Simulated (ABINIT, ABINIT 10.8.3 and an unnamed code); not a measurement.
## Excitons of MgO (Periclase) on ever denser meshes

Wanted: excitons and ε₂ of MgO (Periclase), with cost.

Program: ABINIT 10.8.3 and the unnamed code. Level of theory: PBE and many-body steps on it, plane waves. Results are calculated unless marked as measured.

The database entry behind the starting cell differs from later determinations by our own check (about 0.1 % long), so it need not match the best structure at ambient conditions.

## Step 1: Set-up

Symmetry: Fm-3m, No. 225, cubic system. The conventional cell has a = 4.217 Å, b = 4.217 Å, c = 4.217 Å, α = 90.00°, β = 90.00°, γ = 90.00°. Nearest to Mg lie 6 O at 2.11 Å. Nearest to O lie 6 Mg at 2.11 Å. Farther neighbours and most contacts between anions are not listed.

The cell and positions come from the Crystallography Open Database and are kept as given unless a step says otherwise.

## Step 2: Empty states on the mesh, 6×6×6 mesh, 118 bands

This step: ABINIT 10.8.3; DFT, PBE, plane waves, norm-conserving pseudopotentials.

The sums over transitions need many empty states on a uniform mesh; this step solves for them.

Contents of run.abi:

```
acell 3*1.0 Angstrom
rprim 
  -0.000000000000 2.108500000000 2.108500000000
  2.108500000000 0.000000000000 2.108500000000
  2.108500000000 2.108500000000 0.000000000000
ntypat 2
znucl 12 8
natom 2
typat 1 2
xred 
  0.000000000000 0.000000000000 0.000000000000
  0.500000000000 0.500000000000 0.500000000000
pp_dirpath "pseudos"
pseudos "Mg.upf, O.upf"
ecut 38
ngkpt 6 6 6
nshiftk 1
shiftk 0 0 0
kptopt 1
chksymbreak 0
irdden 1
istwfk *1
nband 118
prtvol 0
optdriver 6
gwr_task "HDIAGO"
paral_kgb 0
occopt 1
indata_prefix "in"
outdata_prefix "out"
tmpdata_prefix "tmp"
```

On the command line:

```sh
$ OMP_NUM_THREADS=1 mpirun -n 8 abinit run.abi > log
```

Output:

```text
.Version 10.8.3 of ABINIT. v10.8.2 released Aug 2026.

 Symmetries : space group Fm -3 m (#225); Bravais cF (face-center cubic)
[... echo of the input left out ...]
== DATASET  1 ==================================================================
-   mpi_nproc: 8, omp_nthreads: 1 (-1 if OMP is not activated)

--- !DatasetInfo
iteration_state: {dtset: 1, }
dimensions: {natom: 2, nkpt: 16, mband: 118, nsppol: 1, nspinor: 1, nspden: 1, mpw: 1430, }
cutoff_energies: {ecut:  38.0, pawecutdg:  -1.0, }
[...]
Direct band gap semiconductor
 Fundamental gap:     4.733 (eV)
   VBM:     4.693 (eV) at k: [ 0.0000E+00,  0.0000E+00,  0.0000E+00]
   CBM:     9.426 (eV) at k: [ 0.0000E+00,  0.0000E+00,  0.0000E+00]
 Direct gap:         4.733 (eV) at k: [ 0.0000E+00,  0.0000E+00,  0.0000E+00]

== END DATASET(S) ==============================================================
================================================================================

 -outvars: echo values of variables after computation  --------
           etotal      0.0000000000E+00
            nband         118
             nkpt          16
          spgroup         225
 [... the other variables as echoed above ...]

 Calculation completed.
```

It took 7.3 s on 8 MPI ranks of Arm Neoverse V1, shared host; peak memory 1.4 GiB; 57 s of CPU time.

This step gave:

```
gap                                                           : 4.733 eV
k of the valence top                                          : 0, 0, 0
k of the conduction bottom                                    : 0, 0, 0
least direct gap                                              : 4.733 eV
k points computed                                             : 16
lowest point of the top converged band, above the valence top : 159.2298 eV
```

On this mesh the gap is 4.733 eV.

The density comes from a self-consistent run that is not shown.

## Step 3: Screening, 6×6×6 mesh, 110 bands, screening to 239.5 eV

The RPA dielectric matrix is built and inverted for each q.

This step: RPA screening on PBE, plane waves, norm-conserving pseudopotentials.

run.abi, as its differences from that of step 2:

```diff
@@ -20,10 +20,11 @@
 chksymbreak 0
-irdden 1
 istwfk *1
-nband 118
-prtvol 0
-optdriver 6
-gwr_task "HDIAGO"
-paral_kgb 0
 occopt 1
+irdwfk 1
+optdriver 3
+nband 110
+ecuteps 8.8
+inclvkb 2
+awtr 1
+symchi 1
 indata_prefix "in"
```

Output:

```text
.Version 10.8.3 of ABINIT. v10.8.2 released Aug 2026.

 Symmetries : space group Fm -3 m (#225); Bravais cF (face-center cubic)
[... echo of the input left out ...]
== DATASET  1 ==================================================================
-   mpi_nproc: 8, omp_nthreads: 1 (-1 if OMP is not activated)

--- !DatasetInfo
iteration_state: {dtset: 1, }
dimensions: {natom: 2, nkpt: 16, mband: 110, nsppol: 1, nspinor: 1, nspden: 1, mpw: 1430, }
cutoff_energies: {ecut:  38.0, pawecutdg:  -1.0, }
[...]
--------------------------------------------------------------------------------
[... chi0 elements left out ...]
 For q-point:  0.000010 0.000020 0.000030
  dielectric constant =   3.0350
  dielectric constant without local fields =   3.2570

  Average fulfillment of the sum rule on Im[epsilon] for q-point    1 :     75.55  [%]
[... wings left out ...]
  q-point number  2        q = ( 0.166667, 0.000000, 0.000000) [r.l.u.]
--------------------------------------------------------------------------------
[... chi0 elements left out ...]
  Average fulfillment of the sum rule on Im[epsilon] for q-point    2 :     89.13  [%]

 [... 14 further q-points ...]
```

Run time: 44 s. Hardware: 8 MPI ranks; peak memory 1.3 GiB.

Numbers from this step:

```
ε∞ with local fields, on this mesh, along the program's q direction : 3.035
the same without local fields                                       : 3.257
plasma frequency                                                    : 34.30 eV
plane waves in the screening matrix                                 : 169
```

Local fields lower ε∞ by 7 %.

## Step 4: Self-energy, 6×6×6 mesh, 110 bands, screening to 239.5 eV

The self-energy is evaluated for the states that the input lists, and the levels follow from it, in one-shot runs by the linearised quasiparticle equation.

This step: G0W0 on PBE, plane waves, norm-conserving pseudopotentials.

run.abi, as its differences from that of step 3:

```diff
@@ -23,8 +23,15 @@
 irdwfk 1
-optdriver 3
+optdriver 4
 nband 110
+gwcalctyp 0
+ecutsigx 38
+symsigma 1
+nkptgw 1
+kptgw 
+  0.0000000000 0.0000000000 0.0000000000
+bdgw 
+  6 12
 ecuteps 8.8
-inclvkb 2
-awtr 1
-symchi 1
+irdscr 1
+ppmodel 1
 indata_prefix "in"
```

Output:

```text
.Version 10.8.3 of ABINIT. v10.8.2 released Aug 2026.

 Symmetries : space group Fm -3 m (#225); Bravais cF (face-center cubic)
[... echo of the input left out ...]
== DATASET  1 ==================================================================
-   mpi_nproc: 8, omp_nthreads: 1 (-1 if OMP is not activated)

--- !DatasetInfo
iteration_state: {dtset: 1, }
dimensions: {natom: 2, nkpt: 16, mband: 110, nsppol: 1, nspinor: 1, nspden: 1, mpw: 1430, }
cutoff_energies: {ecut:  38.0, pawecutdg:  -1.0, }
[...]
10  20.632  -9.568  -3.679  -4.640   0.866  -0.155  -8.487   1.081  21.713
       11  20.632  -9.568  -3.679  -4.640   0.866  -0.155  -8.487   1.081  21.713
       12  20.632  -9.568  -3.679  -4.640   0.866  -0.155  -8.487   1.081  21.713

== END DATASET(S) ==============================================================
================================================================================

 -outvars: echo values of variables after computation  --------
           etotal      0.0000000000E+00
            nband         110
             nkpt          16
          spgroup         225
 [... the other variables as echoed above ...]

 Calculation completed.
```

Elapsed: 4.4 s, on 8 MPI ranks; peak memory 1.1 GiB.

This step gave:

```yaml
g0w0_gap_on_the_points_computed: 7.024 eV
starting_gap_on_the_mesh: 4.733 eV
k_of_the_valence_top: 0, 0, 0
k_of_the_conduction_bottom: 0, 0, 0
least_direct_g0w0_gap_on_the_computed_points: 7.024 eV
```

The gap on the mesh goes from 4.73 eV to 7.02 eV, a correction of +2.29 eV.

The gap opens by 2.291 eV; the next steps shift the empty bands rigidly by 2.291 eV.

## Step 5: Excitons

Light makes an electron and a hole together. The Bethe-Salpeter equation adds their screened attraction and their exchange, in a window of bands around the gap.

This step: Bethe-Salpeter equation on PBE with a scissors shift, plane waves, norm-conserving pseudopotentials.

run.abi, as its differences from that of step 4:

```diff
@@ -23,15 +23,17 @@
 irdwfk 1
-optdriver 4
-nband 110
-gwcalctyp 0
-ecutsigx 38
-symsigma 1
-nkptgw 1
-kptgw 
-  0.0000000000 0.0000000000 0.0000000000
-bdgw 
-  6 12
-ecuteps 8.8
+optdriver 99
+bs_calctype 1
+mbpt_sciss 2.291 eV
+bs_loband 6
+nband 10
+bs_exchange_term 1
+bs_coulomb_term 11
+bs_coupling 0
+bs_algorithm 1
+bs_freq_mesh 0 13 0.1 eV
+zcut 0.15 eV
+ecuteps 4
+ecutwfn 19
+inclvkb 2
 irdscr 1
-ppmodel 1
 indata_prefix "in"
```

Output:

```text
.Version 10.8.3 of ABINIT. v10.8.2 released Aug 2026.

 Symmetries : space group Fm -3 m (#225); Bravais cF (face-center cubic)
[... echo of the input left out ...]
== DATASET  1 ==================================================================
-   mpi_nproc: 8, omp_nthreads: 1 (-1 if OMP is not activated)

--- !DatasetInfo
iteration_state: {dtset: 1, }
dimensions: {natom: 2, nkpt: 16, mband: 10, nsppol: 1, nspinor: 1, nspden: 1, mpw: 531, }
cutoff_energies: {ecut:  19.0, pawecutdg:  -1.0, }
electrons: {nelect:   1.60000000E+01, charge:   0.00000000E+00, occopt:   1.00000000E+00, tsmear:   1.00000000E-02, }

 Exciton: Calculation of dielectric properties by solving the Bethe-Salpeter equation
 in frequency domain and reciprocal space on a transitions basis set.
 Based on a program developed by L. Reining, V. Olevano, F. Sottile,
 S. Albrecht, and G. Onida. Incorporated in ABINIT by M. Giantomassi.

.Using double precision arithmetic ; gwpc =  8

[... cell and pseudopotentials left out ...]
--------------------------------------------------------------------------------

 ==== K-mesh for the wavefunctions ====
 Number of points in the irreducible wedge :    16
[... list of points left out ...]
 Together with 48 symmetry operations and time-reversal symmetry
 yields   216 points in the full Brillouin Zone.

 ==== Q-mesh for the screening function ====
 Number of points in the irreducible wedge :    16
[... list of points left out ...]
 Together with 48 symmetry operations and time-reversal symmetry
 yields   216 points in the full Brillouin Zone.

 vcoul_init : cutoff-mode = AUXILIARY_FUNCTION
 q-points for optical limit:   1
     1)      0.000010    0.000020    0.000030
 setmesh: FFT mesh size selected  =    15x   15x   15
          total number of points  =         3375

 ==== Fundamental parameters for the solution of the Bethe-Salpeter equation: ====
 Algorithm: Direct diagonalization.
 Dimension of the v, W matrices,  npweps  = 59
 Cutoff for the wavefunctions,    npwwfn  = 531
 Number of k-points in the IBZ,   nkibz   = 16
 Highest empty band included,     nband   = 10
 === Spin UP ===
 Number of resonant transitions          1296
 Lowest occupied state                   6
 Highest occupied state                  8
 Lowest unoccupied state                 9
 Highest unoccupied state                10
 Minimum frequency [eV]           Emin    =   0.00
 Maximum frequency [eV]           Emax    =  13.00
 Frequency step [eV]              dE      =   0.10
 Lorentzian broadening [eV]       eta     =   0.15
 RPA L0 with KS energies and KS wavefunctions
 Scissors operator energy [eV] =          2.29
 Local fields effects (v term) included
 Excitonic effects (W term) included
 Full W_GG' included
 W is read from an external SCR file
 Resonant-only calculation (Hermitian case)

 Calculating epsilon_Macro(q-->0,w), along the following directions:
 q = (  0.732254  0.000000  0.000000) [r.l.u.]
 q = (  0.000000  0.732254  0.000000) [r.l.u.]
 q = (  0.000000  0.000000  0.732254) [r.l.u.]
 q = (  0.000000  0.634151  0.634151) [r.l.u.]
 q = (  0.634151  0.000000  0.634151) [r.l.u.]
 q = (  0.634151  0.634151  0.000000) [r.l.u.]
 Number of electrons calculated from density =   15.9490; Expected =   16.0000
 average of density, n =  0.126063
 r_s =    1.2372
 omega_plasma =   34.2491 [eV]

. Writing resonant excitonic Hamiltonian on file out_BSR; file size=   0.01 [Gb].
 Direct diagonalization of the resonant excitonic Hamiltonian, Matrix size= 1296
. Using LAPACK sequential version.
 Excitonic eigenvalues in eV up to n=   32
   6.13034   6.13109   6.13117   7.46205   7.46790   7.46842   7.70013   7.70087
   7.70090   7.71334   7.71339   7.79977   7.79979   7.80011   7.81402   7.81411
   7.81414   7.81743   7.81745   8.38724   8.38919   8.38937   8.42837   8.42842
   8.42916   8.45728   8.45774   8.45776   8.48243   8.48245   8.48246   9.02745

 First excitonic eigenvalue=    6.13 [eV]
 Last  excitonic eigenvalue=   19.88 [eV]

 GW  direct gap       7.02  0.00 [eV]
 EXC direct gap       6.13  0.00 [eV]
 EXC binding energy   0.89  0.00 [eV]

 Excitonic eigenvalues up to the GW energy gap [eV]
  1 (  6.13  0.00)
  2 (  6.13  0.00)
  3 (  6.13  0.00)

 Macroscopic dielectric function:
 omega [eV] <KS_RPA_nlf>  <GW_RPA_nlf>  <BSE>
   0.0000   2.6022   0.0000   2.2886   0.0000   2.5770   0.0000
   0.1000   2.6024   0.0006   2.2887   0.0003   2.5772   0.0006
   0.2000   2.6031   0.0012   2.2890   0.0006   2.5778   0.0011
   0.3000   2.6041   0.0018   2.2895   0.0009   2.5787   0.0017
   0.4000   2.6055   0.0025   2.2902   0.0012   2.5801   0.0023
   0.5000   2.6074   0.0031   2.2910   0.0015   2.5818   0.0029
   0.6000   2.6096   0.0037   2.2921   0.0017   2.5839   0.0035
   0.7000   2.6123   0.0044   2.2934   0.0020   2.5864   0.0040
   0.8000   2.6155   0.0050   2.2948   0.0023   2.5893   0.0046
   0.9000   2.6190   0.0057   2.2965   0.0026   2.5925   0.0053

 Writing KS-RPA macroscopic dielectric function without local fields to file: out_RPA_NLF_MDF
 Writing GW-RPA macroscopic dielectric function without local fields to file: out_GW_NLF_MDF
 Writing EXC Macroscopic dielectric function to file: out_EXC_MDF

== END DATASET(S) ==============================================================
================================================================================

 -outvars: echo values of variables after computation  --------
           etotal      0.0000000000E+00
            nband          10
             nkpt          16
          spgroup         225
 [... the other variables as echoed above ...]

 Calculation completed.
```

Run time: 14 s. Hardware: 8 MPI ranks; peak memory 0.52 GiB.

Numbers from this step:

* direct gap of the transition levels: 7.024 eV
* transitions in the window: 1296
* first strong exciton (over a fiftieth of the strongest listed): 6.130 eV
* lowest state: 6.130 eV
* binding of the lowest state below the direct gap: 0.8937 eV
* Coulomb term of one mesh cell: 0.8454 eV

The binding is 1.1 times the screened Coulomb term of one mesh cell (0.85 eV), so it is not shown settled.

The lowest state lies at 6.130 eV, 0.894 eV under the direct gap.

Lines within 3 meV are set at the lowest of them, and the highest group, which the list may cut short, is left out. Exciton lines, with heights relative to the strongest:

| position (eV) | lines merged | oscillator strength, relative |
| --- | --- | --- |
| 6.130 | 3 | 52 |
| 7.462 | 1 | 53 |
| 7.468 | 2 | 100 |
| 7.700 | 3 | 0.0 |
| 7.713 | 2 | 0.0 |
| 7.800 | 3 | 0.0 |

The ε₂ has structure finer than the step of the table below, so its rows give means over 0.25 eV, whole bins alone (the curve runs from 0 to 13 eV). Peaks (eV: height): BSE 6.100: 2.87, 7.500: 8.13, 8.400: 2.33, 9.200: 6.57, 10.900: 3.95, 12.300: 5.18; no electron-hole interaction 7.000: 1.05, 8.600: 3.36, 9.300: 1.90, 10.400: 3.72, 11.300: 4.11, 12.100: 4.75, 12.800: 3.75; Kohn-Sham, no shift 6.300: 3.32, 8.100: 3.68, 9.000: 4.09, 9.800: 4.76, 10.500: 3.77, 11.000: 6.99, 12.700: 3.68.

Mean over the three Cartesian directions of q; broadening 0.15 eV; transition window only. Limits: finite bands, cutoff and mesh; exciton not shown settled in the k mesh. The ε₂ by photon energy; means over each step:

| photon energy (eV) | BSE | no electron-hole interaction | Kohn-Sham, no shift |
| --- | --- | --- | --- |
| 0.25 | 0.00142 | 7.5e-4 | 0.00152 |
| 0.50 | 0.00290 | 0.00147 | 0.00310 |
| 0.75 | 0.00435 | 0.00215 | 0.00470 |
| 1.00 | 0.00591 | 0.00293 | 0.00640 |
| 1.25 | 0.00752 | 0.00375 | 0.00816 |
| 1.50 | 0.00923 | 0.00453 | 0.0101 |
| 1.75 | 0.0110 | 0.00537 | 0.0122 |
| 2.00 | 0.0130 | 0.00623 | 0.0145 |
| 2.25 | 0.0152 | 0.00720 | 0.0171 |
| 2.50 | 0.0176 | 0.00820 | 0.0202 |
| 2.75 | 0.0204 | 0.00925 | 0.0238 |
| 3.00 | 0.0235 | 0.0104 | 0.0284 |
| 3.25 | 0.0272 | 0.0117 | 0.0344 |
| 3.50 | 0.0315 | 0.0131 | 0.0428 |
| 3.75 | 0.0368 | 0.0146 | 0.0559 |
| 4.00 | 0.0434 | 0.0164 | 0.0803 |
| 4.25 | 0.0518 | 0.0184 | 0.142 |
| 4.50 | 0.0632 | 0.0207 | 0.408 |
| 4.75 | 0.0792 | 0.0234 | 0.846 |
| 5.00 | 0.104 | 0.0268 | 0.376 |
| 5.25 | 0.147 | 0.0310 | 0.200 |
| 5.50 | 0.241 | 0.0365 | 0.210 |
| 5.75 | 0.534 | 0.0442 | 0.325 |
| 6.00 | 1.81 | 0.0562 | 0.817 |
| 6.25 | 1.94 | 0.0776 | 2.48 |
| 6.50 | 0.726 | 0.129 | 1.71 |
| 6.75 | 0.604 | 0.332 | 0.999 |
| 7.00 | 1.04 | 0.844 | 1.57 |
| 7.25 | 3.41 | 0.453 | 0.876 |
| 7.50 | 6.59 | 0.212 | 0.727 |
| 7.75 | 2.43 | 0.204 | 1.31 |
| 8.00 | 1.12 | 0.298 | 2.97 |
| 8.25 | 1.61 | 0.668 | 3.01 |
| 8.50 | 1.77 | 2.22 | 2.61 |
| 8.75 | 1.49 | 2.03 | 2.50 |
| 9.00 | 3.52 | 0.980 | 3.60 |
| 9.25 | 5.61 | 1.54 | 2.64 |
| 9.50 | 3.21 | 1.00 | 3.16 |
| 9.75 | 2.16 | 0.696 | 4.44 |
| 10.00 | 2.26 | 1.15 | 2.79 |
| 10.25 | 2.24 | 2.70 | 2.64 |
| 10.50 | 2.16 | 3.20 | 3.48 |
| 10.75 | 2.41 | 2.56 | 3.30 |
| 11.00 | 3.54 | 2.49 | 6.00 |
| 11.25 | 2.70 | 3.46 | 4.86 |
| 11.50 | 1.87 | 2.87 | 2.67 |
| 11.75 | 3.05 | 2.85 | 2.89 |
| 12.00 | 3.49 | 4.41 | 2.83 |
| 12.25 | 4.35 | 3.13 | 3.35 |
| 12.50 | 3.65 | 2.46 | 3.29 |
| 12.75 | 2.10 | 3.50 | 3.53 |

(Continued in part 2 of 3.)

[Paths, hosts, dates, memory and timing lines, banners, echoed tables and standing remarks are left out of the program output.]

[Logs are printed without paths, hosts, clocks, repeated set-up lines and the standing remarks that a program may print on its own settings, such as how far it seeks lower states.]

[Runs of the session that timed out or met a known fault of the program may be left out.]

[Hosts, paths, dates, database ids (printed as entryN), source tags and the programs' standing remarks are cut or masked in the printed files.]

[G0W0 gaps are taken among the corrected bands and points alone; a level outside them can change the order at an edge.]

[Where the unnamed code stands beside ABINIT at settings called matched, ABINIT's density can come from a denser mesh and the files from another edition; pairs whose starting gaps differed by over 0.03 eV were left out, so agreement reads better than it is.]
